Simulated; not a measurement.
# How BiTe3As (model structure) absorbs and reflects light, part 2 of 2

Aim: the dielectric function of BiTe3As (model structure), and the optical constants that follow from it. The cell was made here by substitution or stacking, whether or not such a phase is known. It was built so: 1 of the 2 Bi atoms of the cell replaced by As in the R-3m structure of Bi2Te3.

DFT, PBE, plane-wave PAW, default files, scalar-relativistic, independent-particle optical response without local fields.

So far. Step 3 (Ground state and bands): There is a gap, 0.36 eV on the path, so no carriers' term is needed. The cell is left with a pressure of 0.0 GPa and forces up to 0.01 eV/Å after its relaxation.

## 4. Spectrum

With the density converged, the vertical transitions are summed over the zone.

This step: DFT, PBE, plane-wave PAW, default files, scalar-relativistic, independent-particle optical response without local fields.

The input, input.yaml:

```yaml
crystal:
  lattice:
    - [2.1339037051, 1.2320098786, 10.313094664]
    - [-2.1339037051, 1.2320098786, 10.313094664]
    - [0.0, -2.4640197572, 10.313094664]
  atoms:
    - { symbol: Bi, position: [0.3957633606, 0.3957633606, 0.3957633606] }
    - { symbol: Te, position: [0.7882086075, 0.7882086075, 0.7882086075] }
    - { symbol: Te, position: [0.2204996769, 0.2204996769, 0.2204996769] }
    - { symbol: Te, position: [-0.006790888, -0.006790888, -0.006790888] }
    - { symbol: As, position: [0.602319243, 0.602319243, 0.602319243] }
kpoints:
  mp_grid: { grid: [6, 6, 6] }
scf:
  occupations: { method: fixed }
hamiltonian:
  xc: pbe
  pseudopotentials: { kind: paw }
output:
  optics:
    e_range: [0, 22]
    de: 0.05
    sigma: 0.1
    nscf_kmesh: { grid: [10, 10, 10] }
    bands: { spectra_wanted_up_to: 22 }
```

Launch:

```bash
dft run input.yaml --threads 4 --pin off --max-ram 8192MiB --backend cpu --events-out ev --progress --plain --runs-dir out
```

Elapsed: 4.6 min, on 4 threads of Intel Xeon Platinum 8375C at 2.90GHz (Ice Lake), shared host; peak memory 4.2 GiB.

Read-outs, printed or worked out from the files:

* electronic dielectric constant ε∞, mean over x, y and z (by symmetry where fewer were run): 43.36
* absorption onset, first axis (α over 10⁴ cm⁻¹, or the direct gap if that lies higher): 0.5658 eV
* main peak of Im epsilon, first axis: 1.607 eV
* centre of weight of the strongest loss peak in the window: 16.41 eV
* photocurrent from vertical transitions in a film 500 nm thick on a perfect mirror (two passes), AM1.5G, no front reflection, all carriers collected: 64.54 mA/cm²
* least direct gap on the mesh: 0.3960 eV
* bands summed: 124
* spectra valid up to: 29.73 eV
* program's estimate of the k-sum error in Im epsilon: 0.31 %
* electrons in the f-sum: 56.37

The Im ε has structure finer than the step of the table below, so its rows give means over 1 eV, whole bins alone (the curve runs from 0 to 22 eV). Peaks (eV: height): E ∥ x or y 1.6: 85.3; E ∥ z 1.8: 88.3.

Im ε against photon energy; means over each step:

| photon energy (eV) | E ∥ x or y | E ∥ z |
| --- | --- | --- |
| 1 | 37.9 | 20.7 |
| 2 | 55.2 | 63.3 |
| 3 | 9.36 | 13.3 |
| 4 | 3.10 | 3.60 |
| 5 | 2.76 | 1.42 |
| 6 | 3.33 | 1.73 |
| 7 | 4.97 | 4.96 |
| 8 | 3.50 | 4.41 |
| 9 | 1.97 | 2.31 |
| 10 | 1.41 | 1.41 |
| 11 | 1.08 | 1.02 |
| 12 | 0.877 | 0.818 |
| 13 | 0.736 | 0.693 |
| 14 | 0.654 | 0.600 |
| 15 | 0.550 | 0.519 |
| 16 | 0.275 | 0.301 |
| 17 | 0.219 | 0.197 |
| 18 | 0.210 | 0.188 |
| 19 | 0.173 | 0.166 |
| 20 | 0.148 | 0.136 |
| 21 | 0.117 | 0.110 |

Table of Re ε by photon energy:

| photon energy (eV) | E ∥ x or y | E ∥ z |
| --- | --- | --- |
| 0.0 | 45.3 | 39.4 |
| 0.5 | 53.7 | 46.4 |
| 1.0 | 80.6 | 53.7 |
| 1.5 | 30.9 | 56.5 |
| 2.0 | -26.2 | -11.4 |
| 2.5 | -26.0 | -28.9 |
| 3.0 | -15.7 | -19.2 |
| 3.5 | -9.89 | -12.5 |
| 4.0 | -5.89 | -8.10 |
| 4.5 | -3.25 | -5.57 |
| 5.0 | -1.68 | -3.23 |
| 5.5 | -1.04 | -1.38 |
| 6.0 | 0.386 | 0.414 |
| 6.5 | 0.260 | 2.08 |
| 7.0 | 0.618 | 1.57 |
| 7.5 | -2.44 | -1.10 |
| 8.0 | -2.47 | -2.53 |
| 8.5 | -2.28 | -2.50 |
| 9.0 | -1.92 | -2.15 |
| 9.5 | -1.55 | -1.90 |
| 10.0 | -1.28 | -1.55 |
| 10.5 | -1.08 | -1.24 |
| 11.0 | -0.892 | -1.01 |
| 11.5 | -0.726 | -0.824 |
| 12.0 | -0.571 | -0.650 |
| 12.5 | -0.511 | -0.542 |
| 13.0 | -0.348 | -0.353 |
| 13.5 | -0.290 | -0.333 |
| 14.0 | -0.219 | -0.259 |
| 14.5 | -0.205 | -0.191 |
| 15.0 | -0.182 | -0.171 |
| 15.5 | -0.240 | -0.173 |
| 16.0 | -0.0566 | -0.103 |
| 16.5 | 0.0719 | 0.0432 |
| 17.0 | 0.168 | 0.145 |
| 17.5 | 0.240 | 0.232 |
| 18.0 | 0.272 | 0.279 |
| 18.5 | 0.326 | 0.337 |
| 19.0 | 0.369 | 0.367 |
| 19.5 | 0.415 | 0.414 |
| 20.0 | 0.452 | 0.450 |
| 20.5 | 0.485 | 0.491 |
| 21.0 | 0.523 | 0.531 |
| 21.5 | 0.566 | 0.572 |
| 22.0 | 0.605 | 0.609 |

Reflectivity at normal incidence against photon energy; read off at these points:

| photon energy (eV) | E ∥ x or y (%) | E ∥ z (%) |
| --- | --- | --- |
| 0.00 | 55.0 | 52.6 |
| 0.50 | 57.7 | 55.4 |
| 1.00 | 65.7 | 58.9 |
| 1.50 | 70.7 | 65.8 |
| 2.00 | 76.3 | 74.2 |
| 2.50 | 81.2 | 79.3 |
| 3.00 | 80.3 | 80.4 |
| 3.40 | 80.2 | 81.2 |
| 3.50 | 79.7 | 81.2 |
| 4.00 | 72.7 | 77.9 |
| 4.50 | 58.9 | 78.7 |
| 5.00 | 41.6 | 71.3 |
| 5.50 | 33.8 | 53.2 |
| 6.00 | 23.1 | 13.6 |
| 6.50 | 28.8 | 18.9 |
| 7.00 | 28.5 | 26.9 |
| 7.50 | 44.9 | 38.0 |
| 8.00 | 46.9 | 45.8 |
| 8.50 | 49.1 | 48.7 |
| 8.80 | 49.7 | 50.1 |
| 9.00 | 49.5 | 49.7 |
| 9.50 | 46.9 | 49.9 |
| 9.85 | 44.5 | 51.2 |
| 10.00 | 44.4 | 50.8 |
| 10.50 | 42.5 | 46.9 |
| 11.00 | 41.1 | 45.9 |
| 11.50 | 38.7 | 42.0 |
| 12.00 | 35.9 | 39.5 |
| 12.50 | 35.2 | 38.6 |
| 13.00 | 30.6 | 31.3 |
| 13.50 | 29.2 | 31.6 |
| 14.00 | 28.3 | 31.6 |
| 14.50 | 27.1 | 27.2 |
| 15.00 | 28.4 | 28.4 |
| 15.50 | 36.3 | 30.2 |
| 15.65 | 39.3 | 33.3 |
| 16.00 | 32.3 | 35.5 |
| 16.50 | 22.4 | 25.3 |
| 17.00 | 15.1 | 17.2 |
| 17.50 | 10.9 | 11.5 |
| 18.00 | 9.52 | 9.26 |
| 18.50 | 7.45 | 7.10 |
| 19.00 | 6.09 | 6.14 |
| 19.50 | 4.83 | 4.84 |
| 20.00 | 4.02 | 4.02 |
| 20.50 | 3.34 | 3.22 |
| 21.00 | 2.69 | 2.56 |
| 21.50 | 2.09 | 2.02 |
| 22.00 | 1.64 | 1.61 |

The refractive index n and extinction k by photon energy:

| photon energy (eV) | n, E ∥ x or y | k, E ∥ x or y | n, E ∥ z | k, E ∥ z |
| --- | --- | --- | --- | --- |
| 0 | 6.73 | 0 | 6.28 | 0 |
| 1 | 9.17 | 1.85 | 7.42 | 1.15 |
| 2 | 4.24 | 6.65 | 5.66 | 6.59 |
| 3 | 1.03 | 4.10 | 1.27 | 4.56 |
| 4 | 0.601 | 2.50 | 0.613 | 2.91 |
| 5 | 0.856 | 1.55 | 0.379 | 1.84 |
| 6 | 1.38 | 1.23 | 1.03 | 0.805 |
| 7 | 1.68 | 1.49 | 1.89 | 1.41 |
| 8 | 0.963 | 1.84 | 1.13 | 1.95 |
| 9 | 0.625 | 1.52 | 0.691 | 1.62 |
| 10 | 0.557 | 1.26 | 0.497 | 1.34 |
| 11 | 0.498 | 1.07 | 0.446 | 1.10 |
| 12 | 0.479 | 0.895 | 0.443 | 0.920 |
| 13 | 0.482 | 0.762 | 0.469 | 0.757 |
| 14 | 0.458 | 0.655 | 0.419 | 0.659 |
| 15 | 0.435 | 0.609 | 0.429 | 0.596 |
| 16 | 0.324 | 0.402 | 0.308 | 0.445 |
| 17 | 0.470 | 0.229 | 0.438 | 0.216 |
| 18 | 0.556 | 0.191 | 0.556 | 0.171 |
| 19 | 0.623 | 0.139 | 0.620 | 0.135 |
| 20 | 0.681 | 0.110 | 0.679 | 0.103 |
| 21 | 0.728 | 0.0800 | 0.732 | 0.0742 |
| 22 | 0.781 | 0.0637 | 0.783 | 0.0633 |

Loss function −Im 1/ε at q → 0 against energy loss; read off at these points:

| energy loss (eV) | E ∥ x or y | E ∥ z |
| --- | --- | --- |
| 0.0 | 0 | 0 |
| 1.0 | 0.00444 | 0.00536 |
| 2.0 | 0.0146 | 0.0131 |
| 3.0 | 0.0265 | 0.0230 |
| 4.0 | 0.0688 | 0.0455 |
| 5.0 | 0.268 | 0.112 |
| 6.0 | 0.292 | 0.567 |
| 7.0 | 0.196 | 0.173 |
| 8.0 | 0.190 | 0.170 |
| 9.0 | 0.260 | 0.232 |
| 10.0 | 0.390 | 0.318 |
| 11.0 | 0.552 | 0.497 |
| 12.0 | 0.808 | 0.750 |
| 13.0 | 1.11 | 1.13 |
| 14.0 | 1.47 | 1.48 |
| 15.0 | 1.69 | 1.76 |
| 16.0 | 3.66 | 3.19 |
| 16.4 | 4.18 | 4.41 |
| 17.0 | 2.88 | 3.33 |
| 18.0 | 1.78 | 1.67 |
| 19.0 | 1.04 | 1.03 |
| 20.0 | 0.664 | 0.631 |
| 21.0 | 0.405 | 0.370 |
| 22.0 | 0.264 | 0.260 |

Optical constants at common wavelengths, from n + ik = √ε:

| wavelength (nm) | n xy | k xy | R (%) xy | 1/α xy | n z | k z | R (%) z | 1/α z |
| --- | --- | --- | --- | --- | --- | --- | --- | --- |
| 800 | 7.45 | 5.699 | 71.3 | 11 nm | 8.24 | 3.646 | 66.6 | 17 nm |
| 633 | 4.48 | 6.631 | 75.8 | 7.6 nm | 5.95 | 6.504 | 73.7 | 7.7 nm |
| 532 | 2.29 | 5.966 | 80.3 | 7.1 nm | 3.13 | 6.413 | 78.5 | 6.6 nm |
| 450 | 1.32 | 4.613 | 80.2 | 7.8 nm | 1.70 | 5.143 | 79.8 | 7.0 nm |
| 405 | 0.99 | 3.974 | 80.0 | 8.1 nm | 1.20 | 4.428 | 80.4 | 7.3 nm |
| 248 | 0.86 | 1.555 | 41.6 | 13 nm | 0.38 | 1.838 | 71.3 | 11 nm |
| 193 | 1.57 | 1.376 | 26.1 | 11 nm | 1.68 | 0.854 | 15.1 | 18 nm |

In reflection the computed colour is near white: x = 0.308, y = 0.328, luminous reflectivity 79 %.

The f-sum over the summed bands holds 56.4 of the cell's 78 electrons outside the frozen cores, 50 of which lie in bands more than 12 eV below the Fermi level, whose transitions come at higher energies. Up to 22 eV the strength has a mean oscillator energy of 2.4 eV, well above the main peak, so higher transitions carry much of it.

## 5. What came out

```json
{
 "gap on the path": "0.356 eV",
 "least direct gap on the path": "0.396 eV",
 "electronic dielectric constant ε∞, mean over x, y and z (by symmetry where fewer were run) (independent particles)": "43.4",
 "absorption onset, first axis (α over 10⁴ cm⁻¹, or the direct gap if that lies higher)": "0.566 eV",
 "main peak of Im epsilon, first axis": "1.61 eV",
 "centre of weight of the strongest loss peak in the window, first axis": "16.4 eV",
 "photocurrent from vertical transitions in a film 500 nm thick on a perfect mirror (two passes), AM1.5G, no front reflection, all carriers collected": "64.5 mA/cm²"
}
```

At this level (PBE, independent particles) BiTe3As has a mean ε∞ = 43.4 and n = 8.16 at 1550 nm (E ∥ x); absorption sets in near 0.6 eV, and Im ε peaks at 1.6 eV (E ∥ x). The cell grew by 7.5 % in volume. The gap on the path, 0.36 eV, is indirect by a hair: the least direct gap lies 40 meV higher. The absorption coefficient passes 10⁴ cm⁻¹ at 0.57 eV, in the infrared, so it absorbs across the visible. The strongest loss structure up to 22 eV has its centre of weight at 16.4 eV; a free-electron gas of the 56.4 electrons in the f-sum would put its plasmon at 21.9 eV. Distinct maxima of Im ε, read by a parabola through the highest points, lie at 1.61 eV (85) and 7.16 eV (6.0) for E ∥ x or y. The f-sum over the summed bands holds 56.4 of the cell's 78 electrons outside the frozen cores, 50 of which lie in bands more than 12 eV below the Fermi level, whose transitions come at higher energies. Up to 22 eV the strength has a mean oscillator energy of 2.4 eV, well above the main peak, so higher transitions carry much of it. In reflection the computed colour is near white: x = 0.308, y = 0.328, luminous reflectivity 79 %. Excitons and phonon-assisted transitions are missing, and so are local fields; PBE gaps are as a rule too small, which pulls the onset down and ε∞ up, while the missing spin-orbit coupling works the other way with such heavy atoms. In the base run ε includes the program's bounded estimate of what the bands above those summed add. Spin-orbit coupling is left out although heavy atoms are present.

[Logs are printed without paths, hosts, clocks, repeated set-up lines and the standing remarks that a program may print on its own settings, such as how far it seeks lower states.]

[Hosts, paths, dates, database ids (printed as entryN), source tags and the programs' standing remarks are cut or masked in the printed files.]
